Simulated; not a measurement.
**Quasi-harmonic thermodynamics of TePb (Fm-3m)**

How much does TePb expand with temperature?

Calculated with an electronic-structure code; DFT PBE, scalar-relativistic, plane waves, PAW, in the first sound run; inputs show where later runs differ.

## (1) The starting structure

The structure is cubic, space group Fm-3m (No. 225). Conventional cell: a = 6.462 Å, b = 6.462 Å, c = 6.462 Å, α = 90.00°, β = 90.00°, γ = 90.00°. Nearest to Te lie 6 Pb at 3.23 Å. Nearest to Pb lie 6 Te at 3.23 Å. Farther neighbours and most contacts between anions are not listed.

## (2) Probe on a coarse mesh

Before spending time, one coarse run tells the gap and the pressure of the starting cell.

input.yaml

```yaml
crystal:
  lattice:
    - [0.0, 3.231, 3.231]
    - [3.231, 0.0, 3.231]
    - [3.231, 3.231, 0.0]
  atoms:
    - { symbol: Te, position: [0.5, 0.5, 0.5] }
    - { symbol: Pb, position: [0.0, 0.0, 0.0] }
kpoints:
  mp_grid: { grid: [6, 6, 6] }
hamiltonian:
  xc: pbe
scf:
  occupations: { method: gaussian, width: 0.1 }
output:
  forces: true
  stress: true
  eigenvalues: true
```

Command:

```bash
$ dft run input.yaml --threads 4 --pin off --max-ram 8192MiB --backend cpu --events-out ev --progress --plain --runs-dir out
```

Numbers of over 12 decimals in the logs are rounded to 6 here.

The program printed:

```text
Engine: dft, aarch64-unknown-linux-gnu
Pseudopotentials: kind: paw
Pseudopotential: Te, paw, valence charge 16, recommended cutoff 420 eV (normal), Te.paw
Pseudopotential: Pb, paw, valence charge 14, recommended cutoff 420 eV (normal), Pb.paw
Functional definition: PBE
  parameter kappa = 0.804
  parameter beta = 0.066725
  exchange = pbe_x(kappa = kappa, mu = beta*pi^2/3)
  correlation = pbe_c(beta = beta)
Crystal: 2 atoms, lattice volume = 67.459 Å³
Basis set: ecut = 420 eV, 1363 PW (Γ), exchange–correlation on 64×64×64 points (8 copies of the dense FFT grid, shifted against one another)
Bands: 19, of which v1, the nominal top of the filled ones, is band 15 counted from 1 (14 counted from 0)
Symmetry: 48 space group operations
Space group: Fm-3m (ITA 225), of the structure as read, at distance tolerance 4.1e-5 Å
k-points: 16 of 216
Non-local potential: Te, projectors of the file, l = 0: 2, l = 1: 2, l = 2: 2, l = 3: 2
Non-local potential: Pb, projectors of the file, l = 0: 2, l = 1: 2, l = 2: 2, l = 3: 2
PAW form: soft (Blöchl's): semilocal exchange-correlation on the pseudo side does not see the compensation charge
PAW one-centre angular grid: Te, 590 points (default); XC on 64 Gauss nodes
PAW one-centre angular grid: Pb, 590 points (default); XC on 64 Gauss nodes
Initial density: superposition of atomic densities (neutral atoms: chi_scale 0, normalization atom), corrected by the library's trained network
Initial wavefunctions: pseudopotential atomic-orbital guess
Functional: x = pbe(κ = 0.804, μ = 0.219515), c = pbe(β = 0.066725)
SCF iter   1: F=—  HF=-18887.166828 eV  |F-HF|=—  |Δ(HF+E_count)|=         —  Δρ=4.96e-4  dr2=1.52e-4  ethr=1.77e-3  ⟨swp⟩=6.4  Hψ=1555  notcnv=0
preconditioner: auto → none  [insulator: Δε(μ)=0.728 eV  Ē_g=14.736 eV  σ=0.100 eV  W_gap=1.00  n_scr=14 (ndim 8)  ℏωp=20.2 eV  f_vac=0.014  D(μ)=0.00/eV (n_scr^D=0)  ε∞_Penn≈2.9]
SCF iter   2: F=—  HF=-18887.165137 eV  |F-HF|=—  |Δ(HF+E_count)|=   1.69e-3  Δρ=3.68e-4  dr2=7.71e-5  ethr=5.08e-7  ⟨swp⟩=3.2  Hψ=818  notcnv=0
SCF iter   3: F=—  HF=-18887.165142 eV  |F-HF|=—  |Δ(HF+E_count)|=   5.49e-6  Δρ=1.79e-4  dr2=1.41e-5  ethr=2.57e-7  ⟨swp⟩=2.0  Hψ=425  notcnv=0
SCF iter   4: F=—  HF=-18887.165168 eV  |F-HF|=—  |Δ(HF+E_count)|=   2.56e-5  Δρ=6.14e-5  dr2=2.83e-6  ethr=4.71e-8  ⟨swp⟩=2.0  Hψ=544  notcnv=0
SCF iter   5: F=—  HF=-18887.165167 eV  |F-HF|=—  |Δ(HF+E_count)|=   1.43e-6  Δρ=2.92e-5  dr2=7.15e-7  ethr=9.44e-9  ⟨swp⟩=2.0  Hψ=539  notcnv=0
SCF iter   6: F=-18887.165166 eV  HF=-18887.165166 eV  |F-HF|=1.02e-7  |Δ(HF+E_count)|=   2.16e-7  Δρ=1.06e-5  dr2=8.54e-8  ethr=3.33e-10  ⟨swp⟩=4.5  Hψ=1620  notcnv=0
SCF 1 converged in 6 iterations: F = -18887.165166 eV  dr2 = 8.54e-8
  greatest PAW one-centre occupation: 0.998 electrons in one spin orbital (limit 2), on the Te atom at site 0 (counted from 0), in its partial waves of l = 2
SCF converged after 6 iterations
Free energy (F): -18887.165166 eV
Harris-Foulkes:  -18887.165166 eV  (|F-HF|=1.02e-7)
Internal energy: -18887.165166 eV  (E = F + TS)
E sigma→0 (E₀):  -18887.165166 eV
Fermi energy:    9.070649 eV
--- Per-component energies (eV) ---
  E_band       = -316.500588
  E_kinetic    = 468.379754
  E_local      = -2385.423891  (includes V_loc(G=0)·N_el)
  E_nonlocal   = 39.818633
  E_hartree    = 1255.099625
  E_xc         = -345.575531
  E_vxc        = -237.128234  (∫ρ·V_xc dr)
  E_paw        = -15066.544447  (= ΣΔE_a)
  E_vpaw       = -712.327872  (= ΣTr[D̂ρ^β])
  E_aug_tail   = -0.000145  (compensation charges beyond the density's cutoff)
  E_ewald      = -2852.919164
  E_smearing   = -0.000000  (= −TS)
  E_closure    = -0.000000  (closes the sum)
  Σ components = -18887.165166   (vs F -18887.165166, Δ=0.00e0)
--- Forces (eV/Å), atoms counted from 1 ---
  atom   1  Te     0.00000000    -0.00000000     0.00000000
  atom   2  Pb    -0.00000000     0.00000000     0.00000000
  max |Σ_I F_I| component: 4.03e-29 eV/Å
--- Stress (GPa, compression-positive) ---
        2.142246       0.000000       0.000000
        0.000000       2.142246      -0.000000
       -0.000000      -0.000000       2.142246
  P = ⅓ Tr σ = 2.1422 GPa (21.422 kbar)
--- Band table (eV; the first three rows and the last of 16) ---
  k-point 0: bands = [... 11 lower, 3.1122, 7.3511, 7.3511, 7.3511, 12.7788, 12.7788, 12.7788, 14.5195]
  k-point 1: bands = [... 11 lower, 2.3820, 7.4227, 7.4227, 7.7438, 11.6013, 11.8433, 11.8433, 14.3704]
  k-point 2: bands = [... 11 lower, 0.9847, 7.6361, 7.6361, 8.3238, 10.1635, 10.5540, 10.5540, 15.3162]
  k-point 15: bands = [... 11 lower, 0.8885, 4.5360, 5.3554, 7.4439, 11.5005, 13.0305, 14.6907, 14.7421]
```

It took 0.52 s on 4 threads of Arm Neoverse V1, shared host; peak memory 0.34 GiB.

Numbers from this step:

```yaml
pressure: 2.142 GPa
volume_per_atom: 33.73 Å³
gap_on_the_k_mesh: 0.7302 eV
```

The start is under 2.1 GPa at this level and looks like an insulator or semiconductor on this mesh.

## (3) Relaxation

The vibrations must be taken about the equilibrium of this functional, not about the starting cell, so the structure is relaxed.

input.yaml, the sections that differ from step 2:

```yaml
kpoints:
  mp_grid: { grid: [8, 8, 8] }
scf:
  occupations: { method: gaussian, width: 0.02 }
relax:
  adjacent_minimum: "off"
  f_tol: 0.005
  max_steps: 80
  cell: { stress_tol: 0.05 }
# crystal, hamiltonian, output: as in step 2
```

The program printed:

```text
[...]
Crystal: 2 atoms, lattice volume = 67.459 Å³
Basis set: ecut = 420 eV, 1363 PW (Γ), exchange–correlation on 64×64×64 points (8 copies of the dense FFT grid, shifted against one another)
Bands: 19, of which v1, the nominal top of the filled ones, is band 15 counted from 1 (14 counted from 0)
Symmetry: 48 space group operations
[...]
k-points: 29 of 512
[...]
SCF iter   1: F=—  HF=-18887.166137 eV  |F-HF|=—  |Δ(HF+E_count)|=         —  Δρ=5.09e-4  dr2=1.65e-4  ethr=1.77e-3  ⟨swp⟩=6.8  Hψ=2922  notcnv=0
[...]
SCF iter   6: F=-18887.164294 eV  HF=-18887.164295 eV  |F-HF|=9.78e-8  |Δ(HF+E_count)|=   2.50e-7  Δρ=1.03e-5  dr2=8.06e-8  ethr=3.33e-10  ⟨swp⟩=4.6  Hψ=2867  notcnv=0
SCF 1 converged in 6 iterations: F = -18887.164294 eV  dr2 = 8.06e-8
[...]
relax step   1: F+E_penalty+E_count = -18887.16429444 eV  Δ(F+E_penalty+E_count) = +0.000e0 eV  max|allowed force component| = 1.440e-29 eV/Å  Δτ_max = 0.0000 Å  P = +2.135 GPa  Ω = 67.459 Å³  (6 SCF iters, dr2 threshold 1.00e-7 eV, accepted)
Crystal: 2 atoms, lattice volume = 71.857 Å³
Basis set: ecut = 420 eV, 1411 PW (Γ), exchange–correlation on 64×64×64 points (8 copies of the dense FFT grid, shifted against one another)
[...]
iter 1 solved again at ethr=3.50e-6 eV; its pass at ethr=3.10e-3 eV (dr2=1.05e-3 eV) is discarded
[...]
SCF iter   5: F=-18887.183944 eV  HF=-18887.183944 eV  |F-HF|=2.55e-8  |Δ(HF+E_count)|=   5.92e-7  Δρ=7.33e-6  dr2=2.13e-8  ethr=6.67e-10  ⟨swp⟩=7.0  Hψ=2688  notcnv=0
SCF 2 converged in 5 iterations: F = -18887.183944 eV  dr2 = 2.13e-8
relax step   2: F+E_penalty+E_count = -18887.18394398 eV  Δ(F+E_penalty+E_count) = -1.965e-2 eV  max|allowed force component| = 6.968e-30 eV/Å  Δτ_max = 0.0000 Å  P = -0.509 GPa  Ω = 71.857 Å³  energy of the carried Pulay correction = -5.841e-4 eV  (5 SCF iters, dr2 threshold 2.00e-7 eV, accepted)
Crystal: 2 atoms, lattice volume = 70.966 Å³
[...]
SCF iter   4: F=-18887.185611 eV  HF=-18887.185611 eV  |F-HF|=1.04e-8  |Δ(HF+E_count)|=   4.32e-7  Δρ=7.57e-6  dr2=2.93e-8  ethr=6.67e-10  ⟨swp⟩=4.7  Hψ=2784  notcnv=0
SCF 3 converged in 4 iterations: F = -18887.185611 eV  dr2 = 2.93e-8
relax step   3: F+E_penalty+E_count = -18887.18561148 eV  Δ(F+E_penalty+E_count) = -1.668e-3 eV  max|allowed force component| = 1.196e-29 eV/Å  Δτ_max = 0.0000 Å  P = -0.044 GPa  Ω = 70.966 Å³  energy of the carried Pulay correction = -4.707e-4 eV  (4 SCF iters, dr2 threshold 2.00e-7 eV, accepted)
[...]
SCF iter   6: F=-18887.186082 eV  HF=-18887.186082 eV  |F-HF|=0.00e0  |Δ(HF+E_count)|=   2.73e-9  Δρ=6.29e-8  dr2=1.91e-12  ethr=1.00e-12  ⟨swp⟩=6.8  Hψ=2702  notcnv=0
SCF 4 converged in 6 iterations: F = -18887.186082 eV  dr2 = 1.91e-12
relax step   4: F+E_penalty+E_count = -18887.18608177 eV  Δ(F+E_penalty+E_count) = -4.703e-4 eV  max|allowed force component| = 8.776e-30 eV/Å  Δτ_max = 0.0000 Å  P = -0.045 GPa  Ω = 70.966 Å³  stress off target by 4.55e-2 GPa  SCF on the basis re-selected at this cell (its energy is not comparable with the rows above)  (6 SCF iters)
basis re-selected at this cell: Δ(F+E_penalty+E_count) = -4.703e-4 eV, ΔP = -0.001 GPa vs the last step (what re-selecting the basis moved, of the pressure what is left beyond the Pulay correction that the steps carried, after the strain that the cell walked since its last selection, with what the two solves' SCF thresholds leave and, on support functions, any second-order correction that the steps lacked; it is no m [...]
SCF converged after 6 iterations
Free energy (F): -18887.186082 eV
[...]
Internal energy: -18887.186082 eV  (E = F + TS)
E sigma→0 (E₀):  -18887.186082 eV
Fermi energy:    8.323485 eV
[...]
--- Stress (GPa, compression-positive) ---
       -0.045462      -0.000000      -0.000000
       -0.000000      -0.045462      -0.000000
       -0.000000      -0.000000      -0.045462
  P = ⅓ Tr σ = -0.0455 GPa (-0.455 kbar)
--- Band table (eV; the first three rows and the last of 29) ---
  k-point 0: bands = [... 11 lower, 2.1989, 6.7516, 6.7516, 6.7516, 11.9296, 11.9296, 11.9296, 13.8433]
  k-point 1: bands = [... 11 lower, 1.8318, 6.7890, 6.7890, 6.9441, 11.1949, 11.3814, 11.3814, 13.6876]
  k-point 2: bands = [... 11 lower, 0.9802, 6.9046, 6.9046, 7.3221, 10.0613, 10.4160, 10.4160, 13.9707]
  k-point 28: bands = [... 11 lower, 0.1137, 4.4748, 4.4748, 7.6305, 9.6347, 13.1117, 13.1117, 14.6613]
--- Relaxed structure (3 steps of the walk, 3 accepted, 1 SCFs on fresh bases) ---
  F+E_penalty+E_count = -18887.18608177 eV   max|allowed force component| = 8.776e-30 eV/Å   (the final SCF, on the basis selected at the relaxed cell)
  cell:  # Å, volume = 70.9664 Å³
    - [0, 3.286051, 3.286051]
    - [3.286051, 0, 3.286051]
    - [3.286051, 3.286051, 0]
  atoms:
    - { symbol: Te, position: [0.5, 0.5, 0.5] }
    - { symbol: Pb, position: [0, 0, 0] }
```

The job ended after 2.9 s (4 threads; peak memory 0.39 GiB).

Relaxation path:

```
step  energy less that of the first step (eV)  largest force component (eV/Å)  pressure (GPa)  volume (Å³)
   1                                   0.0000                          0.0000            2.14        67.46
   2                                  -0.0197                          0.0000           -0.51        71.86
   3                                  -0.0213                          0.0000           -0.04        70.97
  4*                                  -0.0218                          0.0000           -0.05        70.97
```

Relaxation steps marked * repeat the geometry before them on a plane-wave basis chosen anew for their cell, so energy and pressure can jump there.

The run keeps the 48 symmetry operations that it works with, so distortions that break them were not tested.

```
conventional cell, symmetrised  before  after  change
                         a (Å)   6.462  6.572  +1.7 %
                         b (Å)   6.462  6.572  +1.7 %
                         c (Å)   6.462  6.572  +1.7 %
              volume (Å³/atom)   33.73  35.48  +5.2 %
```

Final coordinates:

```xyz
2
Lattice="0.0000 3.2861 3.2861 3.2861 0.0000 3.2861 3.2861 3.2861 0.0000" Properties=species:S:1:pos:R:3 pbc="T T T"
Te    3.2861    3.2861    3.2861
Pb    0.0000    0.0000    0.0000
```

This step gave:

- pressure: -0.04546 GPa
- gap on the k-mesh: 0.8305 eV
- volume per atom: 35.48 Å³

The relaxation ends with a pressure of -0.05 GPa.

## (4) Tight relaxation

The relaxation is repeated with tighter thresholds on force and stress, since phonons are sensitive to what is left; a change of mesh or smearing in the input moves the cell too.

input.yaml, the sections that differ from step 3:

```yaml
crystal:
  lattice:
    - [0.0, 3.2860508034, 3.2860508034]
    - [3.2860508034, 0.0, 3.2860508034]
    - [3.2860508034, 3.2860508034, 0.0]
  atoms:
    - { symbol: Te, position: [0.5, 0.5, 0.5] }
    - { symbol: Pb, position: [0.0, 0.0, 0.0] }
scf:
  occupations: { method: fixed }
relax:
  adjacent_minimum: "off"
  f_tol: 0.001
  max_steps: 60
  cell: { stress_tol: 0.01 }
# kpoints, hamiltonian, output: as in step 3
```

The program printed:

```text
[...]
Crystal: 2 atoms, lattice volume = 70.966 Å³
Basis set: ecut = 420 eV, 1411 PW (Γ), exchange–correlation on 64×64×64 points (8 copies of the dense FFT grid, shifted against one another)
Bands: 19, of which v1, the nominal top of the filled ones, is band 15 counted from 1 (14 counted from 0)
Symmetry: 48 space group operations
[...]
k-points: 29 of 512
[...]
k-point 28: bands = [... 11 lower, 0.1304, 4.4866, 4.4866, 7.6494, 9.6545, 13.1340, 13.1340, 14.6846]
--- Relaxed structure (2 steps of the walk, 2 accepted, 1 SCFs on fresh bases) ---
[...]
cell:  # Å, volume = 70.8680 Å³
    - [0, 3.284532, 3.284532]
    - [3.284532, 0, 3.284532]
    - [3.284532, 3.284532, 0]
  atoms:
    - { symbol: Te, position: [0.500000, 0.500000, 0.500000] }
    - { symbol: Pb, position: [0, 0, 0] }
[key lines of the parts left out:]
SCF converged after 6 iterations
Free energy (F): -18887.186093 eV
Fermi energy:    7.929387 eV
P = ⅓ Tr σ = 0.0079 GPa (0.079 kbar)
```

Run time: 2.4 s. Hardware: 4 threads; peak memory 0.39 GiB.

Little changed from the start: no atom moved by 0.005 Å and no cell edge by 0.1 %.

This step gave:

- pressure: 0.007915 GPa
- gap on the k-mesh: 0.8280 eV
- volume per atom: 35.43 Å³

The residual pressure is 0.0079 GPa, small enough for phonons.

## (5) Relaxing at another setting

The functional, the potentials or the cutoff change, so the crystal is relaxed again at the new setting.

This step: DFT PBE+D3(BJ), scalar-relativistic, plane waves, PAW.

input.yaml, the sections that differ from step 4:

```yaml
crystal:
  lattice:
    - [0.0, 3.2845317292, 3.2845317292]
    - [3.2845317292, 0.0, 3.2845317292]
    - [3.2845317292, 3.2845317292, 0.0]
  atoms:
    - { symbol: Te, position: [0.5, 0.5, 0.5] }
    - { symbol: Pb, position: [0.0, 0.0, 0.0] }
hamiltonian:
  xc: pbe
  dispersion: d3bj
# kpoints, scf, output, relax: as in step 4
```

The program printed:

```text
[...]
Crystal: 2 atoms, lattice volume = 70.868 Å³
Basis set: ecut = 420 eV, 1411 PW (Γ), exchange–correlation on 64×64×64 points (8 copies of the dense FFT grid, shifted against one another)
Bands: 19, of which v1, the nominal top of the filled ones, is band 15 counted from 1 (14 counted from 0)
Symmetry: 48 space group operations
[...]
k-points: 29 of 512
[...]
SCF iter   1: F=—  HF=-18887.953692 eV  |F-HF|=—  |Δ(HF+E_count)|=         —  Δρ=4.91e-4  dr2=1.98e-4  ethr=1.77e-3  ⟨swp⟩=5.0  Hψ=2310  notcnv=0  defer=45
[...]
SCF iter   6: F=-18887.951895 eV  HF=-18887.951895 eV  |F-HF|=5.47e-8  |Δ(HF+E_count)|=   9.54e-9  Δρ=7.76e-6  dr2=4.19e-8  ethr=3.33e-10  ⟨swp⟩=7.6  Hψ=3545  notcnv=0
SCF 1 converged in 6 iterations: F = -18887.951895 eV  dr2 = 4.19e-8
[...]
relax step   1: F+E_penalty+E_count = -18887.95189462 eV  Δ(F+E_penalty+E_count) = +0.000e0 eV  max|allowed force component| = 9.440e-29 eV/Å  Δτ_max = 0.0000 Å  P = -1.604 GPa  Ω = 70.868 Å³  (6 SCF iters, dr2 threshold 1.00e-7 eV, accepted)
Crystal: 2 atoms, lattice volume = 67.470 Å³
Basis set: ecut = 420 eV, 1363 PW (Γ), exchange–correlation on 64×64×64 points (8 copies of the dense FFT grid, shifted against one another)
[...]
SCF iter   5: F=-18887.969672 eV  HF=-18887.969672 eV  |F-HF|=8.32e-9  |Δ(HF+E_count)|=   2.55e-7  Δρ=5.17e-6  dr2=9.91e-9  ethr=6.67e-10  ⟨swp⟩=8.6  Hψ=3101  notcnv=0
SCF 2 converged in 5 iterations: F = -18887.969672 eV  dr2 = 9.91e-9
relax step   2: F+E_penalty+E_count = -18887.96967216 eV  Δ(F+E_penalty+E_count) = -1.778e-2 eV  max|allowed force component| = 1.499e-29 eV/Å  Δτ_max = 0.0000 Å  P = +0.149 GPa  Ω = 67.470 Å³  energy of the carried Pulay correction = +4.688e-4 eV  (5 SCF iters, dr2 threshold 2.00e-7 eV, accepted)
Crystal: 2 atoms, lattice volume = 67.746 Å³
[...]
SCF iter   4: F=-18887.969737 eV  HF=-18887.969737 eV  |F-HF|=8.91e-10  |Δ(HF+E_count)|=   5.23e-8  Δρ=2.41e-6  dr2=2.60e-9  ethr=1.85e-10  ⟨swp⟩=8.5  Hψ=3027  notcnv=0
SCF 3 converged in 4 iterations: F = -18887.969737 eV  dr2 = 2.60e-9
relax step   3: F+E_penalty+E_count = -18887.96973673 eV  Δ(F+E_penalty+E_count) = -6.457e-5 eV  max|allowed force component| = 7.836e-29 eV/Å  Δτ_max = 0.0000 Å  P = -0.028 GPa  Ω = 67.746 Å³  energy of the carried Pulay correction = +4.292e-4 eV  (4 SCF iters, dr2 threshold 5.56e-8 eV, accepted)
[...]
relax step   4: F+E_penalty+E_count = -18887.96974668 eV  Δ(F+E_penalty+E_count) = -9.956e-6 eV  max|allowed force component| = 7.310e-29 eV/Å  Δτ_max = 0.0000 Å  P = -0.000 GPa  Ω = 67.703 Å³  energy of the carried Pulay correction = +4.354e-4 eV  (4 SCF iters, dr2 threshold 1.92e-9 eV, accepted)
[...]
SCF iter   6: F=-18887.969331 eV  HF=-18887.969331 eV  |F-HF|=0.00e0  |Δ(HF+E_count)|=  7.28e-12  Δρ=2.33e-8  dr2=2.87e-13  ethr=1.00e-12  ⟨swp⟩=8.7  Hψ=3757  notcnv=0
SCF 5 converged in 6 iterations: F = -18887.969331 eV  dr2 = 2.87e-13
relax step   5: F+E_penalty+E_count = -18887.96933140 eV  Δ(F+E_penalty+E_count) = +4.153e-4 eV  max|allowed force component| = 8.152e-29 eV/Å  Δτ_max = 0.0000 Å  P = -0.002 GPa  Ω = 67.703 Å³  stress off target by 2.31e-3 GPa  SCF on the basis re-selected at this cell (its energy is not comparable with the rows above)  (6 SCF iters)
[...]
SCF converged after 6 iterations
Free energy (F): -18887.969331 eV
[...]
Internal energy: -18887.969331 eV  (E = F + TS)
E sigma→0 (E₀):  -18887.969331 eV
Fermi energy:    8.647542 eV
[...]
--- Stress (GPa, compression-positive) ---
       -0.002313      -0.000000      -0.000000
       -0.000000      -0.002313       0.000000
       -0.000000       0.000000      -0.002313
  P = ⅓ Tr σ = -0.0023 GPa (-0.023 kbar)
--- Band table (eV; the first three rows and the last of 29) ---
  k-point 0: bands = [... 11 lower, 3.0464, 7.3076, 7.3076, 7.3076, 12.7178, 12.7178, 12.7178, 14.4706]
  k-point 1: bands = [... 11 lower, 2.6144, 7.3472, 7.3472, 7.5485, 11.9461, 12.1254, 12.1254, 14.3056]
  k-point 2: bands = [... 11 lower, 1.6444, 7.4702, 7.4702, 7.9943, 10.7706, 11.1011, 11.1011, 14.6158]
  k-point 28: bands = [... 11 lower, 0.6864, 4.8825, 4.8825, 8.2897, 10.3208, 13.8689, 13.8689, 15.4879]
--- Relaxed structure (4 steps of the walk, 4 accepted, 1 SCFs on fresh bases) ---
[...]
cell:  # Å, volume = 67.7026 Å³
    - [0, 3.234882, 3.234882]
    - [3.234882, 0, 3.234882]
    - [3.234882, 3.234882, 0]
  atoms:
    - { symbol: Te, position: [0.500000, 0.500000, 0.500000] }
    - { symbol: Pb, position: [0, 0, 0] }
```

Wall time 3.7 s (4 threads); peak memory 0.39 GiB.

Step by step:

```
step  energy less that of the first step (eV)  largest force component (eV/Å)  pressure (GPa)  volume (Å³)
   1                                   0.0000                          0.0000           -1.60        70.87
   2                                  -0.0178                          0.0000            0.15        67.47
   3                                  -0.0178                          0.0000           -0.03        67.75
   4                                  -0.0179                          0.0000            0.00        67.70
  5*                                  -0.0174                          0.0000            0.00        67.70
```

Relaxation steps marked * repeat the geometry before them on a plane-wave basis chosen anew for their cell, so energy and pressure can jump there.

The run keeps the 48 symmetry operations that it works with, so distortions that break them were not tested.

```
conventional cell, symmetrised  before  after  change
                         a (Å)   6.569  6.470  -1.5 %
                         b (Å)   6.569  6.470  -1.5 %
                         c (Å)   6.569  6.470  -1.5 %
              volume (Å³/atom)   35.43  33.85  -4.5 %
```

The relaxed structure:

```cif
data_structure
_symmetry_space_group_name_H-M 'P 1'
_symmetry_Int_Tables_number 1
_cell_length_a 4.5748
_cell_length_b 4.5748
_cell_length_c 4.5748
_cell_angle_alpha 60.000
_cell_angle_beta 60.000
_cell_angle_gamma 60.000
_cell_volume 67.70
loop_
_atom_site_label
_atom_site_type_symbol
_atom_site_fract_x
_atom_site_fract_y
_atom_site_fract_z
_atom_site_occupancy
Te1 Te 0.50000 0.50000 0.50000 1
Pb2 Pb 0.00000 0.00000 0.00000 1
```

This step gave:

| Property | Result |
| --- | --- |
| pressure | -0.002313 GPa |
| gap on the k-mesh | 0.7382 eV |
| volume per atom | 33.85 Å³ |

The residual pressure is -0.0023 GPa, small enough for phonons.

[end of part 1 of 2]

[Logs are printed without paths, hosts, clocks, repeated set-up lines and the standing remarks that a program may print on its own settings, such as how far it seeks lower states.]

[Hosts, paths, dates, database ids (printed as entryN), source tags and the programs' standing remarks are cut or masked in the printed files.]

[A step with changed settings may run another functional than the one named; its input shows which.]

[Pressures of single members of a volume series are the stress at the run's cutoff; with an incomplete basis they can lie off −dE/dV of the same runs, and they are not shown converged.]
